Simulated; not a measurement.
# V_O-H (+2) in a 72-atom cell of SiO2 (P3_121), part 2 of 2

Aim: the structure, spin and electronic states of V_O-H in SiO2 (P3_121) with charge +2. The model is a cell of 72 host atoms with 1 O taken out and 1 H put in.

Plane-wave PAW DFT, r2SCAN; relaxation and single points of a defect supercell at fixed charge in a uniform background.

So far. Step 2 (Relaxation, r2SCAN): Neighbours of the added atoms: H72: Si10 1.63, Si29 1.68, O15 2.50 Å.

## (3) Single point

Level of this step: plane-wave PAW DFT, r2SCAN; single point of a charged defect supercell on the structure relaxed with r2SCAN; PAW set soft_1.

Defect states can disperse in a cell of this size, so the energy is taken again at a 2×2×2 shifted mesh, on the relaxed structure. This run also reports how far each state near the gap is spread, and the spin density at the nuclei.

The sampling is now a 2×2×2 shifted mesh.

qp2_M1.point/input.yaml reads:

```yaml
crystal:
  checkpoint: "../qp2_M1.relax.run"
  host: checkpoint
total_charge: 2
basis:
  ecutwfc: 500
  xc_grid: 2
hamiltonian:
  xc: r2scan
  pseudopotentials: { kind: paw, paw: { folder: soft_1 } }
kpoints:
  mp_grid: { grid: [2, 2, 2], shift: [0.5, 0.5, 0.5] }
magnetization:
  spin_polarized: true
  initial_magnetization: 1
  spin_locking: { lock_magnetization: hard }
scf:
  occupations: { method: fermi_dirac, width: 0.01 }
  max_iter: 80
output:
  forces: true
  eigenvalues: true
  charged_corrections:
    epsilon: [2.49, 2.49, 2.52]
    static_epsilon: [4.64, 4.64, 4.86]
    defect_position: [0.293394, 0.427913, 0.558959]
  eigenstates: { localisation: true }
  populations: true
  efg: {}
  band_densities: [{ bands: [v1, v1] }, { bands: [c1, c1] }]
  write_density: true
  write_potential: true
  volumetric_format: npy
checkpoint:
  read: "../qp2_M1.relax.run"
  write: "../qp2_M1.point.run"
  compress: false
  write_wavefunctions: false
  write_every: 100000
```

Run with:

```
> dft run input.yaml --threads 8 --pin off --max-ram 15073MiB --backend cpu --events-out ev --progress --plain --runs-dir out
```

Numbers of over 12 decimals in the logs are rounded to 6 here.

Output:

```text
[...]
crystal.checkpoint: the structure is that of <dir>, a `relax` run, at its step 11: its result, under r2scan at a charge of 2 e; 72 atoms read, 0 with a starting moment; crystal.structure_sha256 for this input is
[...]
Crystal: 72 atoms, lattice volume = 908.797 Å³
Basis set: ecut = 500 eV, 23025 PW (Γ), exchange–correlation on 144×144×160 points (8 copies of the dense FFT grid, shifted against one another)
Bands: 261, of which v1, the nominal top of the filled ones, is band 189 counted from 1 (188 counted from 0)
Symmetry: 1 space group operations
[...]
k-points: 4 of 8 (time reversal used)
[...]
Stability of the state it starts from, as read at its close in the collinear treatment: not read, because the mixer in use, unlike msr1, does not test its closes by its own steps (another_mixer); its run was given moments
Starting moments: Σ|m| = 1 μB on 72 of 72 sites; this step starts from the density that it was given
[...]
SCF iter   1: F=—  HF=-42173.652105 eV  |F-HF|=—  |Δ(HF+E_count)|=         —  Δρ=2.53e-3 (↑4.88e-5 ↓2.53e-3)  dr2=8.33e-2  dr2_τ=1.16e-3  dr2_m=1.33e-2  M=1.000 μB ∫|m|=1.170 μB  β_m=1.20  ethr=2.24e-5  ⟨swp⟩=7.1  Hψ=15221  notcnv=0
[...]
spin=Collinear: Kerker preconditioning applied to the charge; magnetization (m = ρ↑ − ρ↓) channel mixes plain (no charge-response kernel on spin).
SCF iter   2: F=—  HF=-42173.647829 eV  |F-HF|=—  |Δ(HF+E_count)|=   4.28e-3  Δρ=1.03e-3 (↑8.59e-4 ↓1.03e-3)  dr2=6.29e-2  dr2_τ=1.03e-4  dr2_m=1.84e-4  M=1.000 μB ∫|m|=1.157 μB  β_m=1.20  ethr=2.21e-5  ⟨swp⟩=3.0  Hψ=3302  notcnv=0  κ⁻¹=1.0e0(r=1)
[...]
SCF iter  23: F=-42173.647863 eV  HF=-42173.647863 eV  |F-HF|=1.01e-8  |Δ(HF+E_count)|=   7.85e-9  Δρ=5.08e-7 (↑5.08e-7 ↓4.88e-7)  dr2=1.78e-8  dr2_τ=8.53e-11  dr2_m=9.88e-11  M=1.000 μB ∫|m|=1.155 μB  ethr=7.68e-12  ⟨swp⟩=7.0  Hψ=10496  notcnv=0
SCF 1 converged in 23 iterations: F = -42173.647863 eV  dr2 = 1.78e-8
[...]
this state was not tested for a lower state beside it, because the mixer in use, unlike msr1, does not test its closes by its own steps (another_mixer; see scf.mixing.algorithm and scf.lower_state_search)
SCF converged after 23 iterations
Magnetization: 1.0000 μB (189.0000 up, 188.0000 down)
Absolute magnetization: 1.1554 μB (∫|ρ↑−ρ↓|, with the PAW one-centre terms)
[...]
Per-site moments (μB) at R_I (Å): [(-0.0004672, 0.665253), (-0.000367872, 0.663181), (-0.000570124, 0.663648), [... 69 left out ...]
Free energy (F): -42173.647863 eV
[...]
Internal energy: -42173.636771 eV  (E = F + TS)
E sigma→0 (E₀):  -42173.642317 eV
Entropy (-TS):   -0.011092 eV (-0.154 meV/atom)
Fermi energy:    1.934401 (↑ 4.586066, ↓ 1.934385) eV
[...]
--- Forces (eV/Å), atoms counted from 1 ---
  atom   1  Si    -0.03394104    -0.00660597    -0.06225765
  atom   2  Si    -0.00523711     0.00246265     0.02248247
  [... 1 atom left out ...]
  atom   4  O     -0.00008214     0.00554966    -0.00858084
  [... 4 atoms left out ...]
  atom   9  O      0.00239440     0.00357646    -0.00712864
  atom  10  Si     0.00827541    -0.01140474     0.01076293
  [... 3 atoms left out ...]
  atom  14  O      0.00507184     0.00452062     0.00373034
  atom  15  O     -0.00688116     0.00973548    -0.01347949
  [... 9 atoms left out ...]
  atom  25  O     -0.01384537    -0.01424579    -0.05516215
  [... 3 atoms left out ...]
  atom  29  Si     0.01214914    -0.02032968    -0.02657905
  [... 3 atoms left out ...]
  atom  33  O      0.00267785    -0.00589241    -0.01544596
  atom  34  O      0.00217904     0.00684919     0.01176907
  [... 37 atoms left out ...]
  atom  72  H     -0.00289496    -0.00161323     0.00784593
  max |Σ_I F_I| component: 2.13e-3 eV/Å
--- PAW observables at the nuclei: V_zz in 10²¹ V/m², potentials from the cell's mean, atoms counted from 1 ---
  [... 6 lines on atoms farther from the defect left out ...]
  atom   4  O  V_zz =    +9.438972   η = 0.3388   by run symmetry: allowed
            electrostatic potential = -618.648811 V   contact ρ = 2152.104016 e/Å³   contact ρ_s (e/Å³): all electrons +0.000190, valence +0.004211
  [... 8 lines on atoms farther from the defect left out ...]
  atom   9  O  V_zz =    +9.260436   η = 0.3512   by run symmetry: allowed
[...]
atom  10  Si V_zz =    +5.840674   η = 0.1260   by run symmetry: allowed
[...]
atom  14  O  V_zz =    +9.023877   η = 0.0519   by run symmetry: allowed
[...]
atom  15  O  V_zz =    +9.230328   η = 0.2120   by run symmetry: allowed
[...]
atom  25  O  V_zz =    +8.569911   η = 0.1761   by run symmetry: allowed
[...]
atom  29  Si V_zz =    +7.041109   η = 0.2067   by run symmetry: allowed
[...]
atom  33  O  V_zz =    +9.540140   η = 0.2729   by run symmetry: allowed
[...]
atom  34  O  V_zz =    +9.177913   η = 0.1563   by run symmetry: allowed
[...]
atom  72  H  V_zz =    +1.682421   η = 0.0908   by run symmetry: allowed
[...]
F Makov-Payne    = n/a  (the rows are of the electrons' constant alone; dft place-levels tells what screens the charge)
[...]
--- Band table (eV; the first three rows and the last of 8) ---
[...]
[... further k-points left out ...]
--- Löwdin populations: 72 sites ---
  site symbol       q [e]    m [muB]
     0     Si      2.1837    -0.0035
     1     Si      2.1774    -0.0026
  [... 1 atom left out ...]
     3      O      6.7625     0.0023
  [... 4 atoms left out ...]
     8      O      6.7636     0.0025
     9     Si      2.2604    -0.0005
  [... 3 atoms left out ...]
    13      O      6.7612     0.0017
    14      O      6.7652     0.0015
  [... 9 atoms left out ...]
    24      O      6.7751     0.0274
  [... 3 atoms left out ...]
    28     Si      2.2413    -0.0003
  [... 3 atoms left out ...]
    32      O      6.7590     0.0018
    33      O      6.7575     0.0014
  [... 37 atoms left out ...]
    71      H      1.2002     0.0003
  spilling = 0.013630 (of n_electrons = 377.000000)
--- Band densities, each state counted as filled ---
  window                                       electrons  max residual (eV)  cut levels
  bands: [v1, v1]                    1.000000 + 1.000000             3.3e-8           0
  bands: [c1, c1]                    1.000000 + 1.000000             1.5e-4           0
```

Wall time 3.2 min (8 threads of Arm Neoverse V2, shared host); peak memory 10 GiB.

Reading the cycles: dr2 is the Hartree energy of the density residual (eV), the measure of convergence; HF is the Harris–Foulkes estimate of the energy, which meets the free energy F at convergence.

Under r2SCAN at a 2×2×2 shifted mesh the largest force component on this structure is 0.12 eV/Å, so it isn't at rest in these settings.

From eigenstates.tsv, first k-point; energies on the run's zero. The participation number counts the atoms that a state is spread over, of 72; bands count from 0.

| spin | band | energy (eV) | occupation | participation | largest share on | share |
| --- | --- | --- | --- | --- | --- | --- |
| down | 182 | 1.722 | 1.00 | 30.9 | O51 | 0.05 |
| down | 183 | 1.779 | 1.00 | 28.2 | O71 | 0.09 |
| down | 184 | 1.848 | 1.00 | 35.6 | O51 | 0.05 |
| down | 185 | 1.851 | 1.00 | 29.0 | O22 | 0.08 |
| down | 186 | 1.895 | 0.98 | 35.0 | O24 | 0.06 |
| down | 187 | 1.909 | 0.93 | 32.0 | O67 | 0.06 |
| down | 188 | 1.951 | 0.16 | 30.7 | O62 | 0.06 |
| down | 189 | 7.319 | 0.00 | 6.2 | H72 | 0.28 |
| down | 190 | 9.392 | 0.00 | 60.9 | H72 | 0.05 |
| down | 191 | 9.829 | 0.00 | 21.5 | H72 | 0.17 |
| down | 192 | 9.948 | 0.00 | 27.4 | H72 | 0.13 |
| up | 183 | 1.697 | 1.00 | 31.7 | O71 | 0.06 |
| up | 184 | 1.767 | 1.00 | 31.4 | O60 | 0.08 |
| up | 185 | 1.792 | 1.00 | 22.2 | O7 | 0.10 |
| up | 186 | 1.820 | 1.00 | 34.5 | O17 | 0.06 |
| up | 187 | 1.830 | 1.00 | 33.9 | O67 | 0.06 |
| up | 188 | 1.854 | 1.00 | 34.9 | O57 | 0.05 |
| up | 189 | 7.317 | 0.00 | 6.2 | H72 | 0.28 |
| up | 190 | 9.381 | 0.00 | 61.2 | H72 | 0.04 |
| up | 191 | 9.821 | 0.00 | 21.8 | H72 | 0.16 |
| up | 192 | 9.940 | 0.00 | 28.2 | H72 | 0.13 |
| up | 193 | 10.191 | 0.00 | 46.4 | Si29 | 0.04 |

Valence electrons by atom (Löwdin), nearest atoms first, with the excess over far atoms of the same element, which can also hold differences between inequivalent host sites (the log counts sites from 0):

| atom | distance from the centre (Å) | electrons | excess |
| --- | --- | --- | --- |
| H72 | 0.16 | 1.200 | - |
| Si29 | 1.69 | 2.241 | 0.058 |
| Si10 | 1.69 | 2.260 | 0.078 |
| O33 | 2.45 | 6.759 | -0.009 |
| O4 | 2.55 | 6.762 | -0.006 |
| O9 | 2.56 | 6.764 | -0.005 |
| O34 | 2.59 | 6.757 | -0.011 |
| O14 | 2.60 | 6.761 | -0.007 |

The atoms' spheres hold 0.82 of the 1 μB, none over 0.04 μB.

Isotropic hyperfine couplings from the contact spin densities (Fermi contact term with core polarisation, no dipolar part), the largest:

| atom | isotope | distance from the centre (Å) | contact spin density (e/Å³) | A (MHz) |
| --- | --- | --- | --- | --- |
| Si56 | 29Si | 5.86 | -0.0518 | 6.8 |
| Si19 | 29Si | 5.68 | -0.0517 | 6.8 |
| Si36 | 29Si | 6.62 | -0.0505 | 6.6 |
| Si65 | 29Si | 4.17 | -0.0471 | 6.2 |
| Si28 | 29Si | 5.93 | -0.0445 | 5.9 |
| Si63 | 29Si | 4.20 | -0.0437 | 5.8 |
| Si46 | 29Si | 4.52 | -0.0407 | 5.4 |
| Si45 | 29Si | 4.69 | -0.0368 | 4.8 |
| Si54 | 29Si | 6.33 | -0.0362 | 4.8 |
| Si38 | 29Si | 6.55 | -0.0326 | 4.3 |

Spin density in the bc plane at fractional x = 0.293, through the centre, with atoms of Si and O and H within 0.45 Å of it.

Ten even steps from '_' (-0.06 × 1e-2 e/Å³) to '@' (3.40 × 1e-2 e/Å³), each cell a mean:
```
________________________________________________________
________________________________________________________
________________________________________________________
________________________________________________________
__....__________________________________________________
__....__________________________________________________
________________________________________________________
________________________________________________________
________________________________________________________
__________________________________________________....__
__________________________________________________::--__
________________________________________________________
________________________________________________________
________________________________________________________
________________________________________________________
________________________________________________________
__....________________________::::______________________
____..________________________..::______________________
________________________________________________________
________________________________________________________
__________..__________________________....______________
________....__________--==____________..________..++==__
______________________==@@::____________________..++@@++
______________________..--..______________________..==--
```
Columns run along b (9.8 Å), rows up along c (10.8 Å). Atoms in or near the plane, at fractional coordinates: Si at (0.27, 0.00), O at (0.43, 0.06), Si at (0.26, 0.50), Si at (0.77, 0.00), O at (0.93, 0.06), Si at (0.77, 0.49), O at (0.92, 0.57), H at (0.42, 0.57).

Electrostatic potential energy in the bc plane at fractional x = 0.293, through the centre, with atoms of Si and O and H within 0.45 Å of it. With pseudopotentials it is smooth inside the atoms' cores, unlike the true potential.

Ten even steps from '_' (-32 eV) to '@' (10 eV), each cell a mean:
```
@@@@@@@@%%**::__....++%%@@@@@@@@@@@@%%**::....__++%%@@@@
@@@@@@@@@@%%**====**%%@@@@@@@@@@@@@@@@%%**==--++##@@@@@@
@@@@@@@@@@@@@@%%%%%%@@@@@@@@@@@@@@@@@@@@%%%%%%%%@@@@@@@@
@@@@@@@@@@@@@@@@@@@@@@@@@@@@@@@@@@@@@@@@@@@@@@@@@@@@@@@@
##++##@@@@@@@@@@@@@@@@@@@@@@####%%@@@@@@@@@@@@@@@@@@@@@@
++--**%%@@@@@@@@@@@@@@@@@@%%++==##%%@@@@@@@@@@@@@@@@@@%%
::::++%%@@@@@@@@@@@@@@@@%%++::::++##%%@@@@@@@@@@@@@@##++
____::**%%@@@@@@@@@@@@%%##--____::**%%@@@@@@@@@@@@%%**::
....==####%%@@@@@@@@@@%%##==....==##%%%%@@@@@@@@@@##++--
****##%%##########%%##====******####**##%%####%%==____::
%%%%@@@@%%##--....==**::--##%%%%@@%%%%##==::..==::____::
@@@@@@@@%%++__......**##%%@@@@@@@@@@%%**....::__==--==##
@@@@@@@@%%++..____..**%%@@@@@@@@@@@@%%**......__++%%@@@@
@@@@@@@@%%##++====**%%@@@@@@@@@@@@@@@@%%++----++##@@@@@@
@@@@@@@@@@@@%%%%%%%%@@@@@@@@@@@@@@@@@@@@%%%%%%%%@@@@@@@@
@@@@@@@@@@@@@@@@@@@@@@@@@@@@@@@@@@@@@@@@@@@@@@@@@@@@@@@@
**==**@@@@@@@@@@@@@@@@@@@@@@##++##@@@@@@@@@@@@@@@@@@@@@@
==::++%%@@@@@@@@@@@@@@@@@@%%++--**%%@@@@@@@@@@@@@@@@@@%%
----++##@@@@@@@@@@@@@@@@%%**----++##@@@@@@@@@@@@@@@@%%**
____::**%%@@@@@@@@@@@@@@##--____::**%%@@@@@@@@@@@@@@##--
..__--##%%%%@@@@@@@@@@%%**==..__--**%%%%@@@@@@@@@@%%**==
++**##%%%%##########**::__..++**##%%##########%%**..__::
##%%@@@@%%##==....----______##%%@@@@%%##==....----______
@@@@@@@@%%**....::__==--::++@@@@@@@@%%**....::__==--::++
```
Columns run along b (9.8 Å; values clipped at the 3rd and 97th percentile), rows up along c (10.8 Å). Atoms in or near the plane, at fractional coordinates: Si at (0.27, 0.00), O at (0.43, 0.06), Si at (0.26, 0.50), Si at (0.77, 0.00), O at (0.93, 0.06), Si at (0.77, 0.49), O at (0.92, 0.57), H at (0.42, 0.57).

Valence density in the bc plane at fractional x = 0.293, through the centre, with atoms of Si and O and H within 0.45 Å of it. It is the smooth field of the valence electrons, not physical close to the nuclei.

Values in e/Å³, 13 rows by 16 columns, each cell a mean:
```
0.1 0.0 0.1 0.3 0.3 0.2 0.2 0.2 0.1 0.0 0.1 0.3 0.3 0.2 0.3 0.2
0.1 0.1 0.1 0.1 0.1 0.1 0.0 0.0 0.1 0.1 0.1 0.1 0.2 0.1 0.0 0.1
1.2 0.8 0.1 0.0 0.0 0.0 0.0 0.3 1.0 0.6 0.1 0.0 0.0 0.0 0.0 0.3
1.0 0.7 0.2 0.1 0.0 0.0 0.1 0.4 1.0 0.6 0.1 0.0 0.0 0.0 0.1 0.3
0.3 0.3 0.6 0.5 0.1 0.1 0.2 0.3 0.3 0.4 0.6 0.3 0.1 0.2 0.8 0.9
0.5 0.2 0.6 0.7 0.3 0.4 1.1 0.6 0.2 0.3 0.8 0.7 0.3 0.9 4.9 4.0
0.1 0.0 0.1 0.3 0.2 0.3 0.3 0.1 0.0 0.1 0.2 0.3 0.2 0.4 1.1 0.8
0.0 0.0 0.1 0.2 0.3 0.2 0.1 0.0 0.0 0.0 0.1 0.2 0.3 0.2 0.1 0.0
0.6 0.5 0.1 0.1 0.1 0.0 0.0 0.1 0.5 0.4 0.1 0.1 0.1 0.0 0.0 0.1
1.6 1.2 0.2 0.0 0.0 0.0 0.0 0.3 1.5 1.0 0.2 0.0 0.0 0.0 0.0 0.4
0.4 0.4 0.3 0.2 0.1 0.0 0.1 0.3 0.4 0.4 0.3 0.2 0.1 0.0 0.1 0.3
0.5 0.3 0.7 0.7 0.3 0.4 2.2 2.7 0.6 0.3 0.7 0.8 0.3 0.4 2.3 2.6
0.4 0.1 0.2 0.4 0.2 0.7 3.4 3.7 0.5 0.1 0.2 0.4 0.2 0.7 3.4 3.6
```
Columns run along b (9.8 Å), rows up along c (10.8 Å). Atoms in or near the plane, at fractional coordinates: Si at (0.27, 0.00), O at (0.43, 0.06), Si at (0.26, 0.50), Si at (0.77, 0.00), O at (0.93, 0.06), Si at (0.77, 0.49), O at (0.92, 0.57), H at (0.42, 0.57).

From the caveats of place-levels on the r2SCAN run of this state at a 2×2×2 shifted mesh, each cut to its opening words:

- charge +2 (1 μB): it parts from the run at its places by a charge that spreads by about 2 Å along one vector (1.5 Å or more is wide), by its potential at epsilon [2.49, 2.49, [...]
- charge +2 (1 μB): a band-filling correction moves a carrier to the host's band edge, which changes its energy by -0.756 eV
- charge +2 (1 μB): its alignment with the host at atomic sites is doubtful: the mean over the far sites moves by +0.1273 eV from their farther parts to their nearer, more than [...]
- charge +2 (1 μB): its displacements don't fall off away from the defect: farther atoms stand 0.022 Å off the host's places
- charge +2 (1 μB): flagged: stability check not made

## (4) What came out

```yaml
charge: +2
total_moment: 1.00 μB, locked in the input
energy_gained_in_the_first_finished_relaxation_of_this_state_as_set_up: 3.42 eV, from the start as set up
largest_displacement_from_the_places_given_at_the_start: 0.23 Å
atoms_nearest_to_the_centre: H 0.16, Si 1.69, Si 1.69, O 2.45, O 2.55, O 2.56, O 2.59, O 2.60 Å
states_at_the_filling_edge: filled in part
```

What this shows: At charge +2 the cell relaxes by 3.42 eV from its start (a figure that depends in part on that start) in its first finished relaxation; after the last one (r2SCAN) atoms stand up to 0.23 Å from the places given at the start. place-levels (r2SCAN) holds charge +2 at 1 μB, and puts (+2/+1) at 0.00 eV (with band filling) above the valence top, with a gap of 6.60 eV. The energy fell by 3.417 eV from the randomly displaced start; against the sites as typed, O33 ends farthest off, by 0.23 Å, once the mean shift is taken out. Against a neutral run at the same places, place-levels reads the difference in charge as wide (2.04 Å where it is widest against the cell, wide from 1.48 Å); the carrier so read can be that of either run. Under r2SCAN at a 2×2×2 shifted mesh, some levels at the filling edge are filled in part, under a smearing of 0.01 eV. Under r2SCAN at a 2×2×2 shifted mesh, the place-levels run that reads this state adds a band-filling term of -0.76 eV, which it does where it finds carriers beyond a band edge of the host. Under r2SCAN the spin or a carrier reads as spread out; as far as it is, those hyperfine couplings shrink as the cell grows and aren't those of a centre alone. What this leaves open: r2SCAN makes the gap too small and tends to spread out bound carriers; force components of up to 0.12 eV/Å remain in a run at the final settings.

[Logs are printed without paths, hosts, clocks, repeated set-up lines and the standing remarks that a program may print on its own settings, such as how far it seeks lower states.]

[Hosts, paths, dates, database ids (printed as entryN), source tags and the programs' standing remarks are cut or masked in the printed files.]

[A defect's name tells the site on which it was built; relaxed atoms can leave that site.]

[For some hosts the program warned that the k-mesh of the response run may be too coarse for force constants and the static dielectric constant; such warnings are not shown here.]
